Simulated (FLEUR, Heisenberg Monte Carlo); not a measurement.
# Exchange couplings of GdS with FLEUR

Wanted: exchange couplings for GdS, with the cost of each step.

Method: LDA (VWN) with U = 6 eV on Gd f; all-electron FLAPW, Dirac cores, scalar-relativistic bands, in FLEUR MaX-R8.1.

## Step 1: Starting point

Symmetry: Fm-3m, No. 225, cubic system. The conventional cell has a = 5.591 Å, b = 5.591 Å, c = 5.591 Å, α = 90.00°, β = 90.00°, γ = 90.00°. Nearest to Gd lie 6 S at 2.80 Å. Nearest to S lie 6 Gd at 2.80 Å. Farther neighbours and most contacts between anions are not listed.

The cell comes from a database of computed structures and need not be the stable phase.

## Step 2: The magnetic state

The force theorems are single passes in this state's potential, so it has to be converged first. The U counters the self-interaction that shrinks the moments of a localised shell.

No symmetry is used, so that later steps may turn the spins freely; k and −k are joined. The file n_mmp_mat seeds the f occupations with whole cubic orbitals by Hund's first rule, so that the U acts from the first pass. inpgen writes inp.xml from crystal.txt; cutoffs, mixing, functional, smearing and local orbitals are then set in the file. The k list scf (kpts.xml, not shown) is a Γ-centred 6×6×6 mesh; where the ranks do not divide the number of points, some are split in two of half the weight.

The input, inp.xml:

```
<?xml version="1.0" encoding="UTF-8" standalone="no"?>
<fleurInput fleurInputVersion="0.39">
   <comment>
      GdS
   </comment>
   <calculationSetup>
      <cutoffs Kmax="3.69" Gmax="11.1" GmaxXC="11.1" numbands="0"/>
      <scfLoop itmax="130" minDistance="0.0001" maxIterBroyd="15" imix="Anderson" alpha="0.05" precondParam="0.0" spinf="2.0" sdNocoIR="T"/>
      <coreElectrons ctail="F" frcor="F" kcrel="0" coretail_lmax="0"/>
      <xcFunctional name="vwn" relativisticCorrections="F"/>
      <magnetism jspins="2" l_noco="F" l_ss="F">
         <qss>0.0 0.0 0.0</qss>
         <mtNocoParams l_mperp="F" l_mtNocoPot="F" l_relaxSQA="F" mag_mixing_scheme="0" mix_RelaxWeightOffD="1.0" l_constrained="F" mix_constr="1.0"/>
         <sourceFreeMag l_sourceFree="F" l_scaleMag="F" mag_scale="1.0"/>
      </magnetism>
      <soc l_soc="F" theta="0.0" phi="0.0" spav="F"/>
      <expertModes spex="0" secvar="F"/>
      <geometryOptimization l_f="F" forcealpha="1.0" forcemix="BFGS" epsdisp="0.00001" epsforce="0.00001"/>
      <ldaU l_linMix="F" mixParam="0.05" spinf="1.0"/>
   </calculationSetup>
   <cell>
      <bzIntegration valenceElectrons="24.0" mode="hist" fermiSmearingEnergy="0.00110248">
         <kPointListSelection listName="scf"/>
         <xi:include xmlns:xi="http://www.w3.org/2001/XInclude" href="kpts.xml"> </xi:include>
      </bzIntegration>
      <xi:include xmlns:xi="http://www.w3.org/2001/XInclude" href="sym.xml"> </xi:include>
      <bulkLattice scale="1.0">
         <bravaisMatrix>
            <row-1>    0.0000000000000000     5.2829153233779733     5.2829153233779733</row-1>
            <row-2>    5.2829153233779733     0.0000000000000000     5.2829153233779733</row-2>
            <row-3>    5.2829153233779733     5.2829153233779733     0.0000000000000000</row-3>
         </bravaisMatrix>
      </bulkLattice>
   </cell>
   <atomSpecies>
      <species name="Gadolinium7.000" element="Gd" atomicNumber="64">
         <mtSphere radius="2.8" gridPoints="925" logIncrement="0.014"/>
         <atomicCutoffs lmax="10" lnonsphr="8"/>
         <electronConfig flipSpins="F">
            <coreConfig>(1s1/2) (2s1/2) (2p1/2) (2p3/2) (3s1/2) (3p1/2) (3p3/2) (4s1/2) (3d3/2) (3d5/2) (4p1/2) (4p3/2) (4d3/2) (4d5/2)</coreConfig>
            <valenceConfig>(5s1/2) (5p1/2) (5p3/2) (6s1/2) (4f5/2) (4f7/2) (5d3/2) (5d5/2)</valenceConfig>
            <stateOccupation state="(4f5/2)" spinUp="2.5" spinDown="0.5"/>
            <stateOccupation state="(4f7/2)" spinUp="4.0" spinDown="0.0"/>
            <stateOccupation state="(5d3/2)" spinUp="0.4" spinDown="0.0"/>
            <stateOccupation state="(5d5/2)" spinUp="0.6" spinDown="0.0"/>
         </electronConfig>
         <energyParameters s="6" p="6" d="5" f="4"/>
         <ldaU l="3" U="6.0" J="0.0" l_amf="F"/>
         <lo type="SCLO" l="0" n="5" eDeriv="0"/>
         <lo type="SCLO" l="1" n="5" eDeriv="0"/>
      </species>
      <species name="Sulfur (S)" element="S" atomicNumber="16">
         <mtSphere radius="2.03" gridPoints="671" logIncrement="0.017"/>
         <atomicCutoffs lmax="8" lnonsphr="6"/>
         <electronConfig flipSpins="F">
            <coreConfig>(1s1/2) (2s1/2) (2p1/2) (2p3/2)</coreConfig>
            <valenceConfig>(3s1/2) (3p1/2) (3p3/2)</valenceConfig>
            <stateOccupation state="(3p1/2)" spinUp="0.666667" spinDown="0.666667"/>
            <stateOccupation state="(3p3/2)" spinUp="1.333333" spinDown="1.333333"/>
         </electronConfig>
         <energyParameters s="3" p="3" d="3" f="4"/>
      </species>
   </atomSpecies>
   <atomGroups>
      <atomGroup species="Gadolinium7.000">
         <relPos label="                   1">.0000000000 .0000000000 .0000000000</relPos>
         <force calculate="T" relaxXYZ="TTT"/>
         <nocoParams  alpha="0.0" beta="0.0"/>
      </atomGroup>
      <atomGroup species="Sulfur (S)">
         <relPos label="                   2">1.000/2.000 1.000/2.000 1.000/2.000</relPos>
         <force calculate="T" relaxXYZ="TTT"/>
         <nocoParams  alpha="0.0" beta="0.0"/>
      </atomGroup>
   </atomGroups>
   <output dos="F" band="F" slice="F">
      <bandDOS minEnergy="-.5*Htr" maxEnergy="0.5*Htr" sigma="0.015" storeEVData="T"/>
      <plotting iplot="0" polar="F">
         <plot TwoD="T" vec1="  1.0  0.0  0.0" vec2="  0.0  1.0  0.0" vec3="  0.0  0.0  1.0" zero="  0.0  0.0  0.0" file="plot"/>
      </plotting>
      <moessbauerParams electricFieldGradient="F" isomerShift="F" coreHyperfine="F" valenceHyperfine="F"/>
   </output>
</fleurInput>
```

The input, crystal.txt:

```
GdS
&input film=F cartesian=F /
0.00000000000  2.79559839630  2.79559839630
2.79559839630  0.00000000000  2.79559839630
2.79559839630  2.79559839630  0.00000000000
1.8897261246
1.0 1.0 1.0

2
64 0.00000000000  0.00000000000  0.00000000000 : 7.000
16 0.50000000000  0.50000000000  0.50000000000

&kpt div1=6 div2=6 div3=6 gamma=T /
```

The run is started by

```console
$ OMP_NUM_THREADS=1 inpgen -f crystal.txt -nosym -noco > inpgen.log  # inp.xml is then edited as shown
$ OMP_NUM_THREADS=1 mpirun -n 4 fleur_MPI > fleur.log
```

Output:

```text
Welcome to FLEUR        (www.flapw.de)
      MaX-Release 8.1          (www.max-centre.eu)

 ========== k-point set info ==========
 Selected k-point list: scf
 k-point list type: mesh
 0 x 0 x 0
 Number of k points: 112

 ------------Calculation Setup---------------------------
 Number of MPI-tasks      :            4
 Number of PE/node        :            4
 Number of OMP-threads    :            1
 k-points in parallel     :            4
 pe's per k-point         :            1
 No of k-point loops      :           28
 Eigenvalue solver        :       lapack
 Number of basis functions:          274
 Approximate size of matrices (H+S) per k-point:         0.002 GB
 --------------------------------------------------------
 Complex matrix made real
 Complex matrix made real
 Iteration:     1   Distance:      23.29040014 me/bohr^3
 Iteration:     2   Distance:      22.25579410 me/bohr^3
 Iteration:     3   Distance:       7.06044350 me/bohr^3
 Iteration:     4   Distance:       3.09523172 me/bohr^3
 Iteration:     5   Distance:       1.31377868 me/bohr^3
 Iteration:     6   Distance:       0.28973456 me/bohr^3
 Iteration:     7   Distance:       0.23393476 me/bohr^3
 Iteration:     8   Distance:       0.05871642 me/bohr^3
 Iteration:     9   Distance:       0.04150034 me/bohr^3
 Iteration:    10   Distance:       0.00710315 me/bohr^3
 Iteration:    11   Distance:       0.00221020 me/bohr^3
 Iteration:    12   Distance:       0.00198470 me/bohr^3
 Iteration:    13   Distance:       0.00020521 me/bohr^3
 Iteration:    14   Distance:       0.00023400 me/bohr^3
 Iteration:    15   Distance:       0.00003007 me/bohr^3

 ********************************************************************
 Run finished successfully
 Stop message:
   all done
 ********************************************************************

--- out.xml (last complete iteration) ---
<iteration numberForCurrentRun="   15" overallNumber="   15">
         [... left out ...]
         <bandgap value="0.0000003262" units="eV"/>
         <sumValenceSingleParticleEnergies value="-3.7168610831" units="Htr"/>
         <FermiEnergy value="0.3729859578" units="Htr"/>
         <valenceDensity>
            <mtCharges spin="1">
               <mtCharge atomType="1" total="11.5942045" s="1.0692845" p="2.9976566" d="0.5334400" f="6.9875370"/>
               <mtCharge atomType="2" total="2.0098266" s="0.6872863" p="1.2936191" d="0.0274881" f="0.0011792"/>
            </mtCharges>
            <mtCharges spin="2">
               <mtCharge atomType="1" total="4.5332591" s="1.0623845" p="2.9758139" d="0.4259629" f="0.0627184"/>
               <mtCharge atomType="2" total="2.0496445" s="0.6920985" p="1.3316802" d="0.0247613" f="0.0009339"/>
            </mtCharges>
            <spinDependentCharge spin="1" total="15.5401758" interstitial="1.9361447" mtSpheres="13.6040311"/>
            <spinDependentCharge spin="2" total="8.4598242" interstitial="1.8769206" mtSpheres="6.5829036"/>
            <totalCharge value="24.0000000000"/>
         </valenceDensity>
         [... left out ...]
         <allElectronCharges>
            <spinDependentCharge spin="1" total="43.5401758" interstitial="1.9362607" mtSpheres="41.6039152"/>
            <spinDependentCharge spin="2" total="36.4598242" interstitial="1.8770379" mtSpheres="34.5827863"/>
            <totalCharge value="80.0000000040"/>
         </allElectronCharges>
         <magneticMomentsInMTSpheres units="muBohr">
            <globalMagMoment atomType="1" vec="0.00000   0.00000   7.06095"/>
            <localMagMoment atomType="1" vec="0.00000   0.00000   7.06095"/>
            <globalMagMoment atomType="2" vec="0.00000   0.00000  -0.03982"/>
            <localMagMoment atomType="2" vec="0.00000   0.00000  -0.03982"/>
         </magneticMomentsInMTSpheres>
         <moessbauerParams unitsHFF="kG" unitsIS="e/bohr^3" unitsEFG="Htr/bohr^2">
         </moessbauerParams>
         <totalEnergy value="   -11671.1875281740" units="Htr">
            <sumOfEigenvalues value="    -7157.6491124531">
               <coreElectrons value="-7153.9322513700"/>
               <valenceElectrons value="-3.7168610831"/>
            </sumOfEigenvalues>
            <densityCoulombPotentialIntegral value="-19492.4980166626"/>
            <densityEffectivePotentialIntegral value="-19847.0895453215"/>
            <chargeDenXCDenIntegral value="-267.3211642063"/>
            <FockExchangeEnergyValence value="0.0000000000"/>
            <FockExchangeEnergyCore value="0.0000000000"/>
            <atomTypeDependentContributions atomType="1">
               <electronNucleiInteractionDifferentMTs value="13837.7554530494"/>
               <MadelungTerm value="-30.6712507757"/>
            </atomTypeDependentContributions>
            <atomTypeDependentContributions atomType="2">
               <electronNucleiInteractionDifferentMTs value="469.9114539096"/>
               <MadelungTerm value="-9.4887024269"/>
            </atomTypeDependentContributions>
            <dftUCorrection value="-0.7690716568"/>
            <tkbTimesEntropy value="0.0000654936"/>
            <freeEnergy value="-11671.1875936676"/>
            <extrapolationTo0K value="-11671.1875609208"/>
         </totalEnergy>
         <ldaUDensityMatrix>
            <densityMatrixFor spin="1" atomType="1" uIndex="1" l="3" U="6.00000000" J="0.00000000">
               (+0.99916,+0.00000) (+0.00000,+0.00000) (+0.00000,+0.00000) (+0.00000,+0.00000) (+0.00193,+0.00000) (+0.00000,+0.00000) (+0.00000,+0.00000)
               (+0.00000,+0.00000) (+0.99612,+0.00000) (+0.00000,+0.00000) (+0.00000,+0.00000) (+0.00000,+0.00000) (+0.00054,+0.00000) (+0.00000,+0.00000)
               (+0.00000,+0.00000) (+0.00000,+0.00000) (+0.99816,+0.00000) (+0.00000,+0.00000) (+0.00000,+0.00000) (+0.00000,+0.00000) (+0.00193,+0.00000)
               (+0.00000,+0.00000) (+0.00000,+0.00000) (+0.00000,+0.00000) (+1.00065,+0.00000) (+0.00000,+0.00000) (+0.00000,+0.00000) (+0.00000,+0.00000)
               (+0.00193,+0.00000) (+0.00000,+0.00000) (+0.00000,+0.00000) (+0.00000,+0.00000) (+0.99816,+0.00000) (+0.00000,+0.00000) (+0.00000,+0.00000)
               (+0.00000,+0.00000) (+0.00054,+0.00000) (+0.00000,+0.00000) (+0.00000,+0.00000) (+0.00000,+0.00000) (+0.99612,+0.00000) (+0.00000,+0.00000)
               (+0.00000,+0.00000) (+0.00000,+0.00000) (+0.00193,+0.00000) (+0.00000,+0.00000) (+0.00000,+0.00000) (+0.00000,+0.00000) (+0.99916,+0.00000)
            </densityMatrixFor>
            <densityMatrixFor spin="2" atomType="1" uIndex="1" l="3" U="6.00000000" J="0.00000000">
               (+0.01091,+0.00000) (+0.00000,+0.00000) (+0.00000,+0.00000) (+0.00000,+0.00000) (+0.00424,+0.00000) (+0.00000,+0.00000) (+0.00000,+0.00000)
               (+0.00000,+0.00000) (+0.00464,+0.00000) (+0.00000,+0.00000) (+0.00000,+0.00000) (+0.00000,+0.00000) (+0.00079,+0.00000) (+0.00000,+0.00000)
               (+0.00000,+0.00000) (+0.00000,+0.00000) (+0.00872,+0.00000) (+0.00000,+0.00000) (+0.00000,+0.00000) (+0.00000,+0.00000) (+0.00424,+0.00000)
               (+0.00000,+0.00000) (+0.00000,+0.00000) (+0.00000,+0.00000) (+0.01419,+0.00000) (+0.00000,+0.00000) (+0.00000,+0.00000) (+0.00000,+0.00000)
               (+0.00424,+0.00000) (+0.00000,+0.00000) (+0.00000,+0.00000) (+0.00000,+0.00000) (+0.00872,+0.00000) (+0.00000,+0.00000) (+0.00000,+0.00000)
               (+0.00000,+0.00000) (+0.00079,+0.00000) (+0.00000,+0.00000) (+0.00000,+0.00000) (+0.00000,+0.00000) (+0.00464,+0.00000) (+0.00000,+0.00000)
               (+0.00000,+0.00000) (+0.00000,+0.00000) (+0.00424,+0.00000) (+0.00000,+0.00000) (+0.00000,+0.00000) (+0.00000,+0.00000) (+0.01091,+0.00000)
            </densityMatrixFor>
         </ldaUDensityMatrix>
         <ldaUDensityMatrixConvergence>
            <distance spin="1" distance="0.000000"/>
            <distance spin="2" distance="0.000000"/>
         </ldaUDensityMatrixConvergence>
         <densityConvergence units="me/bohr^3">
            <chargeDensity spin="1" distance="0.0000207131"/>
            <chargeDensity spin="2" distance="0.0000148270"/>
            <overallChargeDensity distance="0.0000300734"/>
            <spinDensity distance="0.0000198327"/>
         </densityConvergence>
      </iteration>
```

Run time: 32 s. Hardware: 4 MPI ranks of Intel Xeon 6975P-C (Granite Rapids), shared host; peak memory 0.62 GiB.

Numbers from this step:

| Item | Value |
| --- | --- |
| free energy | -317589.1936 eV |
| program's band gap on this mesh (in a metal only a level spacing) | 3.26e-7 eV |
| magnetization | 7.080 μB |
| final state | ferromagnetic |
| largest moment | 7.061 μB |

After 15 cycles the largest moment stands at 7.06 μB.

## Step 3: Cone spirals

A narrow cone is a small rotation, for which the force theorem holds; spirals of any q fit in this cell.

All spins tilt by 20° and precess with wavevector q. The points are the irreducible ones of a 4×4×4 mesh. The k list spirals (kpts.xml, not shown) is a Γ-centred 8×8×8 mesh.

inp.xml, as its differences from that of step 2:

```diff
@@ -7,6 +7,6 @@
       <cutoffs Kmax="3.69" Gmax="11.1" GmaxXC="11.1" numbands="0"/>
-      <scfLoop itmax="130" minDistance="0.0001" maxIterBroyd="15" imix="Anderson" alpha="0.05" precondParam="0.0" spinf="2.0" sdNocoIR="T"/>
+      <scfLoop itmax="1" minDistance="0.0001" maxIterBroyd="15" imix="Anderson" alpha="0.05" precondParam="0.0" spinf="2.0" sdNocoIR="T"/>
       <coreElectrons ctail="F" frcor="F" kcrel="0" coretail_lmax="0"/>
       <xcFunctional name="vwn" relativisticCorrections="F"/>
-      <magnetism jspins="2" l_noco="F" l_ss="F">
+      <magnetism jspins="2" l_noco="T" l_ss="T">
          <qss>0.0 0.0 0.0</qss>
@@ -22,3 +22,3 @@
       <bzIntegration valenceElectrons="24.0" mode="hist" fermiSmearingEnergy="0.00110248">
-         <kPointListSelection listName="scf"/>
+         <kPointListSelection listName="spirals"/>
          <xi:include xmlns:xi="http://www.w3.org/2001/XInclude" href="kpts.xml"> </xi:include>
@@ -67,3 +67,3 @@
          <force calculate="T" relaxXYZ="TTT"/>
-         <nocoParams  alpha="0.0" beta="0.0"/>
+         <nocoParams  alpha="0.0" beta="0.3490659"/>
       </atomGroup>
@@ -72,3 +72,3 @@
          <force calculate="T" relaxXYZ="TTT"/>
-         <nocoParams  alpha="0.0" beta="0.0"/>
+         <nocoParams  alpha="0.0" beta="0.3490659"/>
       </atomGroup>
@@ -82,2 +82,14 @@
    </output>
+   <forceTheorem>
+      <spinSpiralDispersion>
+         <q>0.00000000 0.00000000 0.00000000</q>
+         <q>0.00000000 0.00000000 0.25000000</q>
+         <q>0.00000000 0.00000000 0.50000000</q>
+         <q>0.00000000 0.25000000 0.25000000</q>
+         <q>0.00000000 0.25000000 0.50000000</q>
+         <q>0.00000000 0.25000000 -0.25000000</q>
+         <q>0.00000000 0.50000000 0.50000000</q>
+         <q>0.25000000 0.50000000 -0.25000000</q>
+      </spinSpiralDispersion>
+   </forceTheorem>
 </fleurInput>
```

The run is started by

```console
$ OMP_NUM_THREADS=1 mpirun -n 4 fleur_MPI -warn_only > fleur.log
```

Output:

```text
[banner, memory and clock lines left out]
Welcome to FLEUR        (www.flapw.de)
      MaX-Release 8.1          (www.max-centre.eu)
 qss = 0 ; not a spin-spiral!

 ========== k-point set info ==========
 Selected k-point list: spirals
 k-point list type: mesh
 0 x 0 x 0
 Number of k points: 512

 [... set-up left out ...]
 ********************************************************************
 Run finished successfully
 Stop message:
   Forcetheorem:SpinSpiralDispersion
 ********************************************************************

--- out.xml (force theorem) ---
<Forcetheorem_SSDISP qvectors="8" units="Htr">
            <Entry q="1" ev-sum="-3.7157968"/>
            <Entry q="2" ev-sum="-3.7158051"/>
            <Entry q="3" ev-sum="-3.7158788"/>
            <Entry q="4" ev-sum="-3.7158006"/>
            <Entry q="5" ev-sum="-3.7158263"/>
            <Entry q="6" ev-sum="-3.7158223"/>
            <Entry q="7" ev-sum="-3.7157940"/>
            <Entry q="8" ev-sum="-3.7158372"/>
         </Forcetheorem_SSDISP>
```

The job ended after 1.9 min (4 MPI ranks; peak memory 0.72 GiB; 7.7 min of CPU time).

Spiral energies, by row:

| q1 | q2 | q3 | band energy less that at q = 0 (meV a cell) |
| --- | --- | --- | --- |
| 0 | 0 | 0 | 0 |
| 0 | 0 | 0.25 | -0.2259 |
| 0 | 0 | 0.5 | -2.231 |
| 0 | 0.25 | 0.25 | -0.1034 |
| 0 | 0.25 | 0.5 | -0.8027 |
| 0 | 0.25 | -0.25 | -0.6939 |
| 0 | 0.5 | 0.5 | 0.07619 |
| 0.25 | 0.5 | -0.25 | -1.099 |

## Step 4: The spin model

Energy differences over sin² of the cone give J(q); symmetry fills the mesh, and a Fourier sum gives the pairs.

J by shell of neighbours. Convention: E = -sum over ordered pairs of J e_i.e_j, unit vectors; induced moments turn with the spiral.

| from | to | distance (Å) | count | J (meV) |
| --- | --- | --- | --- | --- |
| Gd1 | Gd | 3.95 | 12 | -0.564 |
| Gd1 | Gd | 5.59 | 6 | -1.27 |
| Gd1 | Gd | 6.85 | 24 | 0.276 |

Pairs that symmetry makes alike are averaged. Farther pairs are folded with their periodic images: they enter the temperatures but not the table.

Derived from these couplings:

* distance up to which pairs are told from their periodic images: 7.907 Å
* largest imaginary part left by the Fourier sum: 7.84e-16 meV
* wavevector of the mean-field order: 0, 0, 0.5 reciprocal lattice
* energy of the cheapest spiral on the q mesh, over sin² of its cone, a magnetic atom: -19.07 meV
* its wavevector: 0, 0, 0.5 reciprocal lattice
* ordering temperature, mean field: 100.7 K

## Step 5: Finite temperature

Classical unit spins on 8×8×8 cells (512 spins), 92 couplings a spin. Heat-bath moves, cooled from random spins, 300 sweeps to settle and 800 measured at each temperature, averaged over 4 runs.

Run time: 6.3 s. Hardware: 4 threads.

| T (K) | net moment | heat capacity (k_B a spin) |
| --- | --- | --- |
| 15.1 | 0.01 | 0.94 |
| 20.1 | 0.01 | 1.09 |
| 25.2 | 0.01 | 1.09 |
| 30.2 | 0.02 | 1.11 |
| 35.3 | 0.02 | 1.33 |
| 40.3 | 0.02 | 1.15 |
| 45.3 | 0.02 | 1.31 |
| 50.4 | 0.02 | 1.26 |
| 55.4 | 0.02 | 1.45 |
| 60.4 | 0.02 | 1.61 |
| 65.5 | 0.03 | 1.69 |
| 70.5 | 0.03 | 1.75 |
| 75.6 | 0.03 | 1.78 |
| 80.6 | 0.03 | 1.95 |
| 85.6 | 0.03 | 1.60 |
| 90.7 | 0.03 | 1.09 |
| 95.7 | 0.03 | 0.71 |
| 101 | 0.03 | 0.48 |
| 106 | 0.03 | 0.38 |

The cooled spins do not end in the run's own pattern, so only the heat capacity marks where order grows.

## Step 6: Summary of results

```
reference state, unstable against spirals       : ferromagnetic
largest sphere moment                           : 7.06 μB
J, nearest shell (E = −Σ J e·e, ordered pairs)  : -0.564 meV
largest J                                       : -1.27 meV at 5.59 Å
ordering temperature, mean field                : 101 K
heat-capacity peak in Monte Carlo, interpolated : 78.2 K
```

**Reading.** At the wavevector of the mean-field order the listed pairs alone give a mean-field temperature of 59 K, so folded far pairs weigh much and the q mesh is too coarse for these temperatures. A rotation at q = (0, 0, 0.5) lowers the energy, so by its own couplings the state is not the lowest. The couplings rotate rigid moments in a frozen potential; induced moments turn with the spiral and are folded in. Far couplings hang on the mesh, in metals near ones too. Monte Carlo puts the peak at 0.78 of the mean-field temperature; besides fluctuations, rival orders and the fit of the order to the finite box enter that ratio. On cooling the model does not settle into the pattern of the DFT state; its strongest order lies at q = (0.5, 0.5, 0.5). Temperatures are for classical spins; for spin S a factor (S+1)/S is a common correction. The state was typed, and no other order was converged beside it, so it need not be the ground state. Couplings of 4f moments can be off twofold either way. The f shell is half filled, so the spin-only picture is fair.

[Logs and program files are shortened in this print: banners, set-up blocks, solver, clock and traceback lines can be left out without a mark of their own.]

[Logs are printed without paths, hosts, clocks, repeated set-up lines and the standing remarks that a program may print on its own settings, such as how far it seeks lower states.]

[Hosts, paths, dates, database ids (printed as entryN), source tags and the programs' standing remarks are cut or masked in the printed files.]

[Where a cell is said to come from a database of computed structures, the database is the Materials Project.]
